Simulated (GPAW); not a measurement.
## Core-hole calculation of the I K edge in AgI (Fm-3m)

Aim: the near-edge shape at the I K edge of AgI (Fm-3m), and what the core hole does to it.

Method: X-ray absorption from dipole matrix elements to empty bands, plane-wave PAW LDA, in GPAW 26.7.0.

## Step 1: Set-up

The structure is cubic, space group Fm-3m (No. 225). The conventional cell has a = 6.067 Å, b = 6.067 Å, c = 6.067 Å, α = 90.00°, β = 90.00°, γ = 90.00°. Nearest to I lie 6 Ag at 3.03 Å. Ag has 6 I at 3.03 Å nearest. Farther neighbours and most contacts between anions are not listed.

As a file:

```
I Ag
1.0
     0.00000    3.03350    3.03350
     3.03350    0.00000    3.03350
     3.03350    3.03350    0.00000
I Ag
1 1
Direct
  0.50000 0.50000 0.50000
  0.00000 0.00000 0.00000
```

## Step 2: The field without a hole

A plain self-consistent run shows whether there is a gap, which decides the set-up of the core-hole run.

The input, scf.py:

```python
import numpy as np
from ase import Atoms
from ase.parallel import parprint, paropen
from gpaw import GPAW, PW, FermiDirac, Mixer, MixerDif, setup_paths
from gpaw.test import gen
setup_paths.insert(0, '.')
gen('I', name='nch1s', xcname='LDA', corehole=(1, 0, 0), write_xml=True)
from gpaw.mpi import world
world.barrier()

atoms = Atoms('IAg',
    cell=[[0, 3.0335, 3.0335],
     [3.0335, 0, 3.0335],
     [3.0335, 3.0335, 0]],
    scaled_positions=[[0.5, 0.5, 0.5],
     [0, 0, 0]],
    pbc=True)
atoms.calc = calc = GPAW(legacy_gpaw=True, mode=PW(430), xc='LDA', setups={0: 'nch1s'},
    kpts={'size': (7, 7, 7), 'gamma': True}, occupations=FermiDirac(0.05),
    charge=0, mixer=Mixer(0.1, 5, 50), maxiter=150,
    convergence={'density': 0.0001}, txt='scf.txt')
energy = atoms.get_potential_energy() + calc.get_reference_energy()
ef = calc.get_fermi_level()
out = dict(energy=energy, fermi=ef, forces=atoms.get_forces().tolist())
parprint(f'all-electron energy {energy:.4f} eV, Fermi level {ef:.4f} eV')
ev = np.array([[calc.get_eigenvalues(k, s) for k in range(len(calc.get_ibz_k_points()))] for s in range(calc.get_number_of_spins())])
out['homo'], out['lumo'], out['counts'] = ev[ev < ef].max(), ev[ev > ef].min(), sorted(set((ev < ef).sum((0, 2)).tolist()))
out['filled'] = (ev[:, 0] < ef).sum(1).tolist()
import json
with paropen('out.json', 'w') as f:
    json.dump(out, f)
```

Launch:

```
OMP_NUM_THREADS=1 mpirun -n 4 gpaw python scf.py
```

Numbers of over 12 decimals in the logs are rounded to 6 here.

What it wrote:

```text
Input parameters:
  convergence: {density: 0.0001}
  kpts: {gamma: True,
         size: (7, 7, 7)}
  maxiter: 150
  mixer: {backend: pulay,
          beta: 0.1,
          method: separate,
          nmaxold: 5,
          weight: 50}
  mode: {ecut: 430.0,
         name: pw}
  occupations: {fixmagmom: False,
                name: fermi-dirac,
                width: 0.05}
  setups: {0: nch1s}

Initialize ...

[... PAW data sets ...]

Reference energy: -337848.017478  # eV

Spin-paired calculation

[... convergence settings ...]
Symmetries present (total): 48
  [... symmetry matrices ...]

343 k-points: 7 x 7 x 7 Monkhorst-Pack grid
20 k-points in the irreducible part of the Brillouin zone
       k-points in crystal coordinates                weights
   0:     0.00000000    0.00000000    0.00000000          1/343
   1:     0.14285714    0.14285714    0.00000000          6/343
   2:     0.14285714    0.14285714    0.14285714          8/343
   3:     0.28571429    0.14285714    0.14285714         12/343
   4:     0.28571429    0.28571429    0.00000000          6/343
   5:     0.28571429    0.28571429    0.14285714         24/343
   6:     0.28571429    0.28571429    0.28571429          8/343
   7:     0.42857143   -0.28571429   -0.28571429         12/343
   8:     0.42857143    0.28571429   -0.42857143         48/343
   9:     0.42857143    0.28571429   -0.28571429         24/343
          ...
  19:     0.42857143    0.42857143    0.42857143          8/343

Wave functions: Plane wave expansion
  Cutoff energy: 430.000 eV
  Number of coefficients (min, max): 1122, 1150
  Pulay-stress correction: 0.000000 eV/Ang^3 (de/decut=0.000000)
  Using FFTW library
  Wavefunction extrapolation:
    Improved wavefunction reuse through dual PAW basis

Occupation numbers: Fermi-Dirac:
  width: 0.0500  # eV

Eigensolver
   Davidson(niter=2)

Densities:
  Coarse grid: 21*21*21 grid
  Fine grid: 42*42*42 grid
  Total Charge: 0.000000

Density mixing:
  Method: separate
  Backend: pulay
  Linear mixing parameter: 0.1
  old densities: 5
  Width of damping distribution: 1.1
  Damping of long wavelength oscillations: 50

[... Hamiltonian set-up ...]
Number of atoms: 2
Number of atomic orbitals: 16
Number of bands in calculation: 16
Number of valence electrons: 24
Bands to converge: occupied

... initialized

Initializing position-dependent things.

Density initialized from atomic densities
Creating initial wave functions:
  16 bands from LCAO basis set

                I

       Ag

Atomic positions and initial magnetic moments

Positions:
   0 I      3.033500    3.033500    3.033500    ( 0.0000,  0.0000,  0.0000)
   1 Ag     0.000000    0.000000    0.000000    ( 0.0000,  0.0000,  0.0000)

Unit cell:
           periodic     x           y           z      points  spacing
  1. axis:    yes    0.000000    3.033500    3.033500    21     0.1668
  2. axis:    yes    3.033500    0.000000    3.033500    21     0.1668
  3. axis:    yes    3.033500    3.033500    0.000000    21     0.1668

  Lengths:   4.290017   4.290017   4.290017
  Angles:   60.000000  60.000000  60.000000

Effective grid spacing dv^(1/3) = 0.1820

iter:   1    -6.165274
iter:   2    -6.126656   -2.45  -1.75
iter:   3    -6.080928   -2.24  -1.81
iter:   4    -6.083696   -3.79  -1.98
iter:   5    -6.081619c  -3.55  -1.99
iter:   6    -6.077872c  -3.82  -2.67
iter:   7    -6.076803c  -3.82  -2.94
iter:   8    -6.076872c  -5.03  -3.52
iter:   9    -6.076804c  -4.88  -3.56
iter:  10    -6.076797c  -6.56  -4.14c
iter:  11    -6.076797c  -7.36  -4.73c
iter:  12    -6.076797c  -7.83c -4.85c

Converged after 12 iterations.

Dipole moment: (0.000000, 0.000000, 0.000000) |e|*Ang

Energy contributions relative to reference atoms: (reference = -337848.017478)

Kinetic:         +3.494744
Potential:       -3.706786
External:        +0.000000
XC:              -5.920508
Entropy (-ST):   -0.000115
Local:           +0.055810
SIC:             +0.000000
--------------------------
Free energy:     -6.076854
Extrapolated:    -6.076797

Showing only first 2 kpts
 Kpt  Band  Eigenvalues  Occupancy
  0    10      3.31397    2.00000
  0    11      3.31397    2.00000
  0    12      5.51142    0.00023
  0    13     12.91522    0.00000

  1    10      3.21860    2.00000
  1    11      3.21860    2.00000
  1    12      7.07249    0.00000
  1    13     11.20748    0.00000

Fermi level: 5.05745

Gap: 0.635 eV
Transition (v -> c):
  (s=0, k=12, n=11, [0.43, 0.29, 0.29]) -> (s=0, k=16, n=12, [0.43, 0.43, 0.00])
Direct/indirect transitions are different
Direct gap: 2.197 eV
Transition at: (s=0, k=0, n=11, [0.00, 0.00, 0.00])

Forces in eV/Ang:
  0 I    -0.00000    0.00000    0.00000
  1 Ag   -0.00000   -0.00000   -0.00000
Scalar-relativistic atomic LDA calculation for I (Iodine, Z=53)
Core hole in 1s state (1s occupation: 2.0)
750 radial gridpoints.
|------------------------------------------------|
|------------------------------------------------|
[... the atom generator's iteration count ...]

Energy contributions:
-------------------------
Kinetic:    +7449.955612
XC:          -175.139014
Potential: -14381.528657
-------------------------
Total:      -7106.712060

state      eigenvalue         ekin         rmax
-----------------------------------------------
1s^2.0 : -1209.139615  1543.035640        0.018
2s^2.0 :  -186.928855   323.216333        0.099
2p^6.0 :  -168.047964   304.619507        0.079
3s^2.0 :   -37.712101    93.981618        0.286
3p^6.0 :   -31.567703    87.105136        0.280
3d^10.0:   -22.279455    79.604171        0.232
4s^2.0 :    -6.613382    26.829787        0.681
4p^6.0 :    -4.680349    23.091242        0.715
4d^10.0:    -1.849952    16.785462        0.778
5s^2.0 :    -0.647743     4.526909        1.696
5p^5.0 :    -0.266097     2.796681        2.019
-----------------------------------------------
(units: Bohr and Hartree)

Generating PAW setup
Kinetic energy of the core from tauc = 7665.929858056256
Cutoffs:
rc(s)=2.200
rc(p)=2.200
rc(d)=2.200
rc(vbar)=1.980
rc(comp)=2.200
rc(nct)=2.200

Kinetic energy of the core states: 7426.918390
Charge: 0.0
Core electrons: 46.0
Valence electrons: 7.0
Pseudo-core charge: 1.967241
Shape function alpha=2.066
Pseudo-electron charge 9.858615
state    eigenvalue         norm
--------------------------------
5s(2) :    -0.647743     1.314114
*s    :     0.352257
5p(5) :    -0.266097     1.052629
*p    :     0.733903
*d    :     0.000000
--------------------------------

Diagonalizing with gridspacing h=0.050

state   all-electron     PAW
-------------------------------
5s:      -0.647743    -0.648146
5p:      -0.266097    -0.266411
*d:                    0.036048
*f:                    0.073074
-------------------------------
all-electron energy -337854.0943 eV, Fermi level 5.0575 eV
```

Elapsed: 4.5 s, on 4 MPI ranks of Arm Neoverse V2, shared host; peak memory 0.17 GiB.

The mesh shows a gap of 0.63 eV, so the hole is first treated in a charged cell, without the excited electron.

## Step 3: Spectrum without a core hole, I atom 1

This cheap baseline ignores the attraction of the hole: it shows the absorber's empty states as they are in the ground state. The data set with a hole of occupation 0 only carries the core orbital.

The absorber has 6 Ag at 3.03 Å (octahedral, site symmetry m-3m).

The input, xas.py:

```python
import numpy as np
from ase import Atoms
from ase.parallel import parprint, paropen
from gpaw import GPAW, PW, FermiDirac, Mixer, MixerDif, setup_paths
from gpaw.test import gen
setup_paths.insert(0, '.')
gen('I', name='nch1s', xcname='LDA', corehole=(1, 0, 0), write_xml=True)
from gpaw.mpi import world
world.barrier()

atoms = Atoms('IAg',
    cell=[[0, 3.0335, 3.0335],
     [3.0335, 0, 3.0335],
     [3.0335, 3.0335, 0]],
    scaled_positions=[[0.5, 0.5, 0.5],
     [0, 0, 0]],
    pbc=True)
atoms.calc = calc = GPAW(legacy_gpaw=True, mode=PW(430), xc='LDA', setups={0: 'nch1s'},
    kpts={'size': (7, 7, 7), 'gamma': True}, occupations=FermiDirac(0.02),
    charge=0, mixer=Mixer(0.1, 5, 50), maxiter=150,
    convergence={'density': 0.0001}, txt='scf.txt')
energy = atoms.get_potential_energy() + calc.get_reference_energy()
ef = calc.get_fermi_level()
out = dict(energy=energy, fermi=ef, forces=atoms.get_forces().tolist())
parprint(f'all-electron energy {energy:.4f} eV, Fermi level {ef:.4f} eV')
ev = np.array([[calc.get_eigenvalues(k, s) for k in range(len(calc.get_ibz_k_points()))] for s in range(calc.get_number_of_spins())])
out['homo'], out['lumo'], out['counts'] = ev[ev < ef].max(), ev[ev > ef].min(), sorted(set((ev < ef).sum((0, 2)).tolist()))
out['filled'] = (ev[:, 0] < ef).sum(1).tolist()

from ase.units import Ha
from gpaw.xas import dipole_matrix_elements
nb = int(calc.get_number_of_electrons() / 2) + 37
top = nb
nscf = calc.fixed_density(kpts={'size': (4, 4, 4), 'gamma': True},
    convergence={'eigenstates': 1.0}, txt='nscf.txt')
nscf.diagonalize_full_hamiltonian(nbands=nb)
cell = atoms.cell.array
ops = [cell.T @ U.T @ np.linalg.inv(cell.T) for U in nscf.wfs.kd.symmetry.op_scc]
filled = [12]  # bands filled in the ground state, by spin
E = np.arange(-25, 34, 0.1)
fwhm = np.interp(E, [4, 25], [10.6, 10.6])
Y, X, zero, highest = 0, 0, 1e9, 1e9
for spin in range(nscf.get_number_of_spins()):
    wfs = nscf.wfs
    A = dipole_matrix_elements(wfs.setups[0])
    eps = np.zeros((wfs.kd.nibzkpts, nb))
    d = np.zeros((3, A.shape[1], wfs.kd.nibzkpts, nb), complex)
    for kpt in wfs.kpt_u:
        if kpt.s == spin and 0 in kpt.P_ani:
            eps[kpt.k] = kpt.eps_n * Ha
            d[:, :, kpt.k] = (kpt.weight * wfs.nspins / 2) ** 0.5 * np.inner(A, kpt.P_ani[0])
    world.sum(eps)
    world.sum(d)
    T = np.einsum('amkn,bmkn->abkn', d, d.conj()).real
    T = sum(np.einsum('ai,ijkn,bj->abkn', R, T, R) for R in ops) / len(ops)
    empty = np.ones_like(eps, bool) & (np.arange(nb) >= filled[spin])
    zero, highest = min(zero, eps[empty].min()), min(highest, eps[:, top - 1].min())
    lines = [(eps, T, empty)] if spin == 0 else lines + [(eps, T, empty)]
for eps, T, empty in lines:
    f = np.einsum('aakn->akn', T).reshape(3, -1)
    x = eps.ravel() - zero
    w = np.interp(x, E, fwhm) / 2.35482
    g = np.exp(-0.5 * ((E[:, None] - x) / w) ** 2) / (w * (2 * np.pi) ** 0.5)
    Y = Y + (f * empty.ravel()) @ g.T
    X = X + (f * ~empty.ravel()) @ g.T
out.update(E=E.round(2).tolist(), xas=Y.tolist(), xes=X.tolist(), zero=zero, valid=highest - zero, nk=len(eps), nb=nb)
for i in range(0, len(E), 10):
    parprint(f'{E[i]:7.2f}', *(f'{v:10.3e}' for v in Y[:, i]))
import json
with paropen('out.json', 'w') as f:
    json.dump(out, f)
```

Launch:

```
OMP_NUM_THREADS=1 mpirun -n 4 gpaw python xas.py
```

What it wrote:

```text
Input parameters:
  convergence: {density: 0.0001}
  kpts: {gamma: True,
         size: (7, 7, 7)}
  maxiter: 150
  mixer: {backend: pulay,
          beta: 0.1,
          method: separate,
          nmaxold: 5,
          weight: 50}
  mode: {ecut: 430.0,
         name: pw}
  occupations: {fixmagmom: False,
                name: fermi-dirac,
                width: 0.02}
  setups: {0: nch1s}

Initialize ...

[...]
*p    :     0.733903
*d    :     0.000000
--------------------------------

Diagonalizing with gridspacing h=0.050

state   all-electron     PAW
-------------------------------
5s:      -0.647743    -0.648146
5p:      -0.266097    -0.266411
*d:                    0.036048
*f:                    0.073074
-------------------------------
all-electron energy -337854.0943 eV, Fermi level 5.0285 eV
[...]
32.00  1.152e-08  1.152e-08  1.152e-08
  33.00  1.100e-08  1.100e-08  1.100e-08
[key lines of the parts left out:]
Converged after 11 iterations.
Dipole moment: (0.000000, 0.000000, -0.000000) |e|*Ang
Free energy:     -6.076839
Fermi level: 5.02849
```

It took 12 s on 4 MPI ranks; peak memory 0.32 GiB; 48 s of CPU time.

The I K spectrum, I atom 1, no core hole (energy from the lowest empty level; intensity scaled to a mean of 1 over the first 20 eV):

| E (eV) | intensity |
| --- | --- |
| -2.00 | 0.28 |
| -1.25 | 0.36 |
| -0.50 | 0.44 |
| 0.25 | 0.53 |
| 1.00 | 0.62 |
| 1.75 | 0.72 |
| 2.50 | 0.82 |
| 3.25 | 0.91 |
| 4.00 | 0.99 |
| 4.75 | 1.05 |
| 5.50 | 1.11 |
| 6.25 | 1.14 |
| 7.00 | 1.17 |
| 7.75 | 1.17 |
| 8.50 | 1.16 |
| 9.25 | 1.14 |
| 10.00 | 1.11 |
| 10.75 | 1.08 |
| 11.50 | 1.05 |
| 12.25 | 1.02 |
| 13.00 | 1.00 |
| 13.75 | 0.98 |
| 14.50 | 0.97 |
| 15.25 | 0.97 |
| 16.00 | 0.98 |
| 16.75 | 0.99 |
| 17.50 | 1.01 |
| 18.25 | 1.03 |
| 19.00 | 1.06 |
| 19.75 | 1.08 |
| 20.50 | 1.11 |
| 21.25 | 1.14 |
| 22.00 | 1.16 |
| 22.75 | 1.19 |
| 23.50 | 1.20 |
| 24.25 | 1.22 |
| 25.00 | 1.22 |
| 25.75 | 1.22 |
| 26.50 | 1.21 |
| 27.25 | 1.20 |
| 28.00 | 1.18 |
| 28.75 | 1.16 |
| 29.50 | 1.14 |
| 30.25 | 1.12 |
| 31.00 | 1.09 |
| 31.75 | 1.07 |

Main maxima below 28 eV (height): 7.6 eV (1.17) and 25.2 eV (1.22). A K edge sees empty p states on the absorber.

The same matrix elements for filled bands give the I K emission of I atom 1 (ground-state approximation; energy from the lowest empty level, largest value 1):

| E (eV) | emission |
| --- | --- |
| -24.00 | 0.00 |
| -23.25 | 0.00 |
| -22.50 | 0.00 |
| -21.75 | 0.00 |
| -21.00 | 0.00 |
| -20.25 | 0.00 |
| -19.50 | 0.00 |
| -18.75 | 0.00 |
| -18.00 | 0.01 |
| -17.25 | 0.01 |
| -16.50 | 0.02 |
| -15.75 | 0.03 |
| -15.00 | 0.04 |
| -14.25 | 0.06 |
| -13.50 | 0.08 |
| -12.75 | 0.12 |
| -12.00 | 0.16 |
| -11.25 | 0.22 |
| -10.50 | 0.28 |
| -9.75 | 0.36 |
| -9.00 | 0.44 |
| -8.25 | 0.53 |
| -7.50 | 0.63 |
| -6.75 | 0.72 |
| -6.00 | 0.81 |
| -5.25 | 0.88 |
| -4.50 | 0.94 |
| -3.75 | 0.98 |
| -3.00 | 1.00 |
| -2.25 | 0.99 |
| -1.50 | 0.96 |
| -0.75 | 0.91 |
| 0.00 | 0.84 |
| 0.75 | 0.75 |
| 1.50 | 0.66 |
| 2.25 | 0.57 |
| 3.00 | 0.47 |

Emission maxima: -2.8 eV (1.00).

## Step 4: Supercell without a hole, the energy reference

The photon energy needs a difference of total energies, so the cell and mesh of the coming hole run are first run without a hole.

Edit scf.py of step 2 so:

```diff
@@ -10,11 +10,21 @@
 
-atoms = Atoms('IAg',
-    cell=[[0, 3.0335, 3.0335],
-     [3.0335, 0, 3.0335],
-     [3.0335, 3.0335, 0]],
-    scaled_positions=[[0.5, 0.5, 0.5],
-     [0, 0, 0]],
+atoms = Atoms('I6Ag6',
+    cell=[[3.0335, 6.067, 3.0335],
+     [6.067, -3.0335, -3.0335],
+     [-3.0335, 6.067, -3.0335]],
+    scaled_positions=[[0.75, 0, 0.75],
+     [0.25, 0.33333333, 0.91666667],
+     [0.75, 0.66666667, 0.08333333],
+     [0.75, 0.33333333, 0.41666667],
+     [0.25, 0.66666667, 0.58333333],
+     [0.25, 0, 0.25],
+     [0, 0, 0],
+     [0.5, 0.33333333, 0.16666667],
+     [0, 0.66666667, 0.33333333],
+     [0, 0.33333333, 0.66666667],
+     [0.5, 0.66666667, 0.83333333],
+     [0.5, 0, 0.5]],
     pbc=True)
 atoms.calc = calc = GPAW(legacy_gpaw=True, mode=PW(430), xc='LDA', setups={0: 'nch1s'},
-    kpts={'size': (7, 7, 7), 'gamma': True}, occupations=FermiDirac(0.05),
+    kpts={'size': (2, 2, 2), 'gamma': True}, occupations=FermiDirac(0.02),
     charge=0, mixer=Mixer(0.1, 5, 50), maxiter=150,
```

Launch:

```
OMP_NUM_THREADS=1 mpirun -n 4 gpaw python scf.py
```

What it wrote:

```text
Input parameters:
  convergence: {density: 0.0001}
  kpts: {gamma: True,
         size: (2, 2, 2)}
  maxiter: 150
  mixer: {backend: pulay,
          beta: 0.1,
          method: separate,
          nmaxold: 5,
          weight: 50}
  mode: {ecut: 430.0,
         name: pw}
  occupations: {fixmagmom: False,
                name: fermi-dirac,
                width: 0.02}
  setups: {0: nch1s}

Initialize ...

[...]
5s(2) :    -0.647743     1.314114
*s    :     0.352257
5p(5) :    -0.266097     1.052629
*p    :     0.733903
*d    :     0.000000
--------------------------------

Diagonalizing with gridspacing h=0.050

state   all-electron     PAW
-------------------------------
5s:      -0.647743    -0.648146
5p:      -0.266097    -0.266411
*d:                    0.036048
*f:                    0.073074
-------------------------------
all-electron energy -2027124.4092 eV, Fermi level 4.9521 eV
[key lines of the parts left out:]
Converged after 11 iterations.
Dipole moment: (0.000015, -0.000022, 0.000015) |e|*Ang
Free energy:    -36.304344
Fermi level: 4.95211
```

It took 22 s on 4 MPI ranks; peak memory 0.25 GiB; 86 s of CPU time.

Reference energy: -2027124.409 eV with the cores included.

(Part 1 of 2 ends here.)

[Banner, clock and machine lines of the logs are left out without a mark of their own.]

[Logs are printed without paths, hosts, clocks, repeated set-up lines and the standing remarks that a program may print on its own settings, such as how far it seeks lower states.]

[Hosts, paths, dates, database ids (printed as entryN), source tags and the programs' standing remarks are cut or masked in the printed files.]

[Lists of maxima count a maximum above −3 eV only where it reaches 4 % of the highest in the window and stands out from its surroundings by 2 % of it (1.5 % where it reaches 55 %); shoulders and weaker maxima are passed over, and of the rest the first, up to two pre-edge ones and the few strongest are named.]
